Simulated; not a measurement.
# The complex V_C-Ga_C in C (Fd-3m) at charge 0, part 2 of 2

How does the lattice of C (Fd-3m) respond to V_C-Ga_C at charge 0, and which states lie at the filling edge? The model is a cell of 128 host atoms with 1 site emptied and Ga put on another atom's site.

Plane-wave PAW DFT, PBEsol; relaxation and single points of a defect supercell.

So far: The starting structure; Geometry, PBEsol.

## 3. Single point

Level of this step: plane-wave PAW DFT, PBEsol; single point of a neutral defect supercell on the structure relaxed with PBEsol; PAW set soft_1.

Defect states can disperse in a cell of this size, so the energy is taken again at a 2×2×2 shifted mesh, on the relaxed structure. This run also reports how far each state near the gap is spread, and the spin density at the nuclei.

The sampling is now a 2×2×2 shifted mesh.

Contents of q0_M1.point/input.yaml:

```yaml
crystal:
  checkpoint: "../q0_M1.relax.run"
  host: checkpoint
basis:
  ecutwfc: 420
  xc_grid: 2
hamiltonian:
  xc: pbesol
  pseudopotentials: { kind: paw, paw: { folder: soft_1 }, xc_functional: pbe }
kpoints:
  mp_grid: { grid: [2, 2, 2], shift: [0.5, 0.5, 0.5] }
magnetization:
  spin_polarized: true
  initial_magnetization: 1
  spin_locking: { lock_magnetization: hard }
scf:
  occupations: { method: fermi_dirac, width: 0.01 }
  max_iter: 80
output:
  forces: true
  eigenvalues: true
  charged_corrections:
    epsilon: 5.87
    static_epsilon: 5.87
    defect_position: [0.40625, 0.53125, 0.53125]
  eigenstates: { localisation: true }
  populations: true
  efg: {}
checkpoint:
  read: "../q0_M1.relax.run"
  write: "../q0_M1.point.run"
  compress: false
  write_wavefunctions: false
  write_every: 100000
```

Started as:

```
> dft run input.yaml --threads 4 --pin off --max-ram 15073MiB --backend cpu --events-out ev --progress --plain --runs-dir out
```

Numbers of over 12 decimals in the logs are rounded to 6 here.

What it wrote:

```text
[...]
crystal.checkpoint: the structure is that of <dir>, a `relax` run, at its step 8: its result, under pbesol at a charge of 0 e; 127 atoms read, 0 with a starting moment; crystal.structure_sha256 for this input is
[...]
Crystal: 127 atoms, lattice volume = 718.100 Å³
Basis set: ecut = 420 eV, 14163 PW (Γ), exchange–correlation on 144×144×144 points (8 copies of the dense FFT grid, shifted against one another)
Bands: 386, of which v1, the nominal top of the filled ones, is band 259 counted from 1 (258 counted from 0)
Symmetry: 1 space group operations
[...]
k-points: 4 of 8 (time reversal used)
[...]
Stability of the state it starts from, as read at its close in the collinear treatment: not read negative (Ritz values of 1 − χ₀K, real part plus size of imaginary part, from 1.1 to 1.2, by its mixing steps under no symmetry); [...]
Starting moments: Σ|m| = 1 μB on 127 of 127 sites; this step starts from the density that it was given
[...]
iter 1 solved again at ethr=7.97e-5 eV; its pass at ethr=3.10e-3 eV (dr2=4.12e-1 eV) is discarded
[...]
SCF iter   9: F=-34815.969360 eV  HF=-34815.969360 eV  |F-HF|=5.38e-10  |Δ(HF+E_count)|=   1.04e-8  Δρ=3.83e-7 (↑3.83e-7 ↓3.48e-7)  dr2=1.98e-9  dr2_m=3.61e-10  M=1.000 μB ∫|m|=1.103 μB  ethr=3.53e-12  ⟨swp⟩=3.0  Hψ=6993  notcnv=0
SCF 1 converged in 9 iterations: F = -34815.969360 eV  dr2 = 1.98e-9
[...]
SCF converged after 9 iterations
[...]
Magnetization: 1.0000 μB (259.0000 up, 258.0000 down)
Absolute magnetization: 1.1103 μB (∫|ρ↑−ρ↓|, with the PAW one-centre terms)
[...]
Per-site moments (μB) at R_I (Å): [(0.000210627, 0.634418), (0.000137673, 0.634409), (0.00062889, 0.633885), [... 124 left out ...]
Free energy (F): -34815.969360 eV
[...]
Internal energy: -34815.966938 eV  (E = F + TS)
E sigma→0 (E₀):  -34815.968149 eV
Entropy (-TS):   -0.002422 eV (-0.019 meV/atom)
Fermi energy:    14.620260 (↑ 14.620309, ↓ 14.159069) eV
[...]
--- Forces (eV/Å), atoms counted from 1 ---
  atom   1  C      0.02840433     0.03856909     0.03903588
  atom   2  C     -0.02585722    -0.03122140    -0.03115580
  [... 50 atoms left out ...]
  atom  53  C     -0.01799295     0.04540238     0.04250987
  atom  54  Ga    -0.01165704     0.00058537    -0.00898994
  atom  55  C     -0.39846921     0.00203032     0.05927898
  [... 4 atoms left out ...]
  atom  60  C      0.20468105    -0.02628958    -0.03832556
  atom  61  C     -0.39714946     0.05985537     0.00092475
  [... 16 atoms left out ...]
  atom  78  C      0.39230466    -0.06593221    -0.00110035
  atom  79  C     -0.20277918     0.02058707     0.04236873
  [... 4 atoms left out ...]
  atom  84  C      0.39177423    -0.00080471    -0.06582924
  atom  85  C      0.01597032    -0.04684386    -0.04849719
  [... 4 atoms left out ...]
  atom  90  C     -0.20435652     0.04056761     0.02275401
  [... 37 atoms left out ...]
  max |Σ_I F_I| component: 1.41e-5 eV/Å
--- PAW observables at the nuclei: V_zz in 10²¹ V/m², potentials from the cell's mean, atoms counted from 1 ---
  [... 104 lines on atoms farther from the defect left out ...]
  atom  53  C  V_zz =    -0.826400   η = 0.0703   by run symmetry: allowed
            electrostatic potential = -420.077407 V   contact ρ = 860.467212 e/Å³   contact ρ_s (e/Å³): all electrons +0.301118, valence +0.421712
  atom  54  Ga V_zz =    -0.736400   η = 0.6394   by run symmetry: allowed
[...]
atom  55  C  V_zz =    -0.532394   η = 0.1199   by run symmetry: allowed
[...]
atom  60  C  V_zz =    +0.241250   η = 0.3029   by run symmetry: allowed
[...]
atom  61  C  V_zz =    -0.533547   η = 0.1195   by run symmetry: allowed
[...]
atom  78  C  V_zz =    -0.530036   η = 0.1168   by run symmetry: allowed
[...]
atom  79  C  V_zz =    +0.242040   η = 0.3007   by run symmetry: allowed
[...]
atom  84  C  V_zz =    -0.531644   η = 0.1165   by run symmetry: allowed
[...]
atom  85  C  V_zz =    -0.826274   η = 0.0693   by run symmetry: allowed
[...]
atom  90  C  V_zz =    +0.241822   η = 0.3025   by run symmetry: allowed
[...]
--- Band table (eV; the first three rows and the last of 8) ---
[...]
[... further k-points left out ...]
--- Löwdin populations: 127 sites ---
  site symbol       q [e]    m [muB]
     0      C      3.9868     0.0003
     1      C      3.9868     0.0002
  [... 50 atoms left out ...]
    52      C      4.1303     0.1603
    53     Ga     12.5072    -0.0243
    54      C      4.1180     0.1268
  [... 4 atoms left out ...]
    59      C      3.9783    -0.0017
    60      C      4.1181     0.1267
  [... 16 atoms left out ...]
    77      C      4.1179     0.1269
    78      C      3.9783    -0.0017
  [... 4 atoms left out ...]
    83      C      4.1180     0.1268
    84      C      4.1303     0.1603
  [... 4 atoms left out ...]
    89      C      3.9783    -0.0017
  [... 37 atoms left out ...]
  spilling = 0.003222 (of n_electrons = 517.000000)
```

Wall time 4.4 min (4 threads of Arm Neoverse V2, shared host); peak memory 5.7 GiB.

Under PBEsol at a 2×2×2 shifted mesh the largest force component on this structure is 0.40 eV/Å, so it isn't at rest in these settings.

States next to the filling edge at the first k-point, on the run's own zero (eigenstates.tsv). The participation number counts the atoms that a state is spread over, of 127; bands count from 0.

| spin | band | energy (eV) | occupation | participation | largest share on | share |
| --- | --- | --- | --- | --- | --- | --- |
| down | 252 | 12.198 | 1.00 | 114.8 | C53 | 0.02 |
| down | 253 | 12.523 | 1.00 | 106.3 | C53 | 0.02 |
| down | 254 | 12.972 | 1.00 | 95.8 | C55 | 0.03 |
| down | 255 | 13.143 | 1.00 | 46.3 | C53 | 0.08 |
| down | 256 | 13.215 | 1.00 | 81.3 | C53 | 0.05 |
| down | 257 | 13.331 | 1.00 | 25.7 | C61 | 0.08 |
| down | 258 | 14.898 | 0.00 | 11.8 | C53 | 0.19 |
| down | 259 | 15.220 | 0.00 | 12.5 | C55 | 0.14 |
| down | 260 | 18.099 | 0.00 | 113.4 | C13 | 0.01 |
| down | 261 | 18.145 | 0.00 | 120.4 | C66 | 0.01 |
| down | 262 | 18.146 | 0.00 | 120.7 | C43 | 0.01 |
| up | 253 | 12.478 | 1.00 | 98.9 | C53 | 0.03 |
| up | 254 | 12.911 | 1.00 | 69.8 | C55 | 0.04 |
| up | 255 | 13.006 | 1.00 | 33.8 | C53 | 0.10 |
| up | 256 | 13.187 | 1.00 | 120.6 | C53 | 0.01 |
| up | 257 | 13.204 | 1.00 | 38.0 | C78 | 0.07 |
| up | 258 | 14.605 | 0.82 | 12.4 | C53 | 0.18 |
| up | 259 | 14.980 | 0.00 | 13.3 | C55 | 0.13 |
| up | 260 | 18.092 | 0.00 | 113.3 | C45 | 0.01 |
| up | 261 | 18.139 | 0.00 | 121.2 | C43 | 0.01 |
| up | 262 | 18.139 | 0.00 | 120.5 | C68 | 0.01 |
| up | 263 | 18.154 | 0.00 | 115.6 | C21 | 0.01 |

Löwdin populations of the atoms near the centre, and their excess over far atoms of the same element, which can also hold differences between inequivalent host sites (the log counts sites from 0):

| atom | distance from the centre (Å) | electrons | excess |
| --- | --- | --- | --- |
| Ga54 | 0.01 | 12.507 | - |
| C85 | 2.02 | 4.130 | 0.144 |
| C84 | 2.03 | 4.118 | 0.131 |
| C78 | 2.03 | 4.118 | 0.131 |
| C53 | 2.03 | 4.130 | 0.144 |
| C61 | 2.04 | 4.118 | 0.132 |
| C55 | 2.04 | 4.118 | 0.131 |
| C90 | 2.66 | 3.978 | -0.008 |

The largest moments in the atoms' spheres: C85 0.07, C53 0.07, C78 0.06, C84 0.06, C55 0.06, C61 0.06 μB.

Isotropic hyperfine couplings from the contact spin densities (Fermi contact term with core polarisation, no dipolar part), the largest:

| atom | isotope | distance from the centre (Å) | contact spin density (e/Å³) | A (MHz) |
| --- | --- | --- | --- | --- |
| Ga54 | 69Ga | 0.01 | -1.13 | -180.5 |
| C53 | 13C | 2.03 | 0.301 | 50.2 |
| C85 | 13C | 2.02 | 0.301 | 50.1 |
| C78 | 13C | 2.03 | 0.262 | 43.7 |
| C84 | 13C | 2.03 | 0.262 | 43.6 |
| C55 | 13C | 2.04 | 0.262 | 43.6 |
| C61 | 13C | 2.04 | 0.261 | 43.6 |
| C101 | 13C | 4.42 | 0.0600 | 10.0 |
| C113 | 13C | 4.42 | 0.0599 | 10.0 |
| C17 | 13C | 4.43 | 0.0599 | 10.0 |

## 4. Summary of results

* charge: 0
* total moment: 1.00 μB, locked in the input
* energy gained in the first finished relaxation of this state as set up: 18.34 eV, from the randomly displaced start
* largest displacement from the ideal sites: 0.76 Å
* atoms nearest to the centre: Ga 0.01, C 2.02, C 2.03, C 2.03, C 2.03, C 2.04, C 2.04 Å
* states at the filling edge: filled in part

What this shows: At charge 0 the cell relaxes by 18.34 eV from its start (a figure that depends in part on that start) in its first finished relaxation; after the last one (PBEsol) atoms stand up to 0.76 Å from the ideal sites. place-levels (PBEsol) holds charge 0 at 1 μB, and puts (+1/0) at 0.56 eV and (0/−1) at 1.64 eV above the valence top, with a gap of 4.02 eV. The energy fell by 18.336 eV from the randomly displaced start; against the sites as typed, Ga54 ends farthest off, by 0.76 Å. Under PBEsol at a 2×2×2 shifted mesh, some levels at the filling edge are filled in part, under a smearing of 0.01 eV. Limits: PBEsol makes the gap too small and tends to spread out bound carriers; force components of up to 0.40 eV/Å remain in a run at the final settings.

[Logs are printed without paths, hosts, clocks, repeated set-up lines and the standing remarks that a program may print on its own settings, such as how far it seeks lower states.]

[Hosts, paths, dates, database ids (printed as entryN), source tags and the programs' standing remarks are cut or masked in the printed files.]

[A defect's name tells the site on which it was built; relaxed atoms can leave that site.]

[For some hosts the program warned that the k-mesh of the response run may be too coarse for force constants and the static dielectric constant; such warnings are not shown here.]
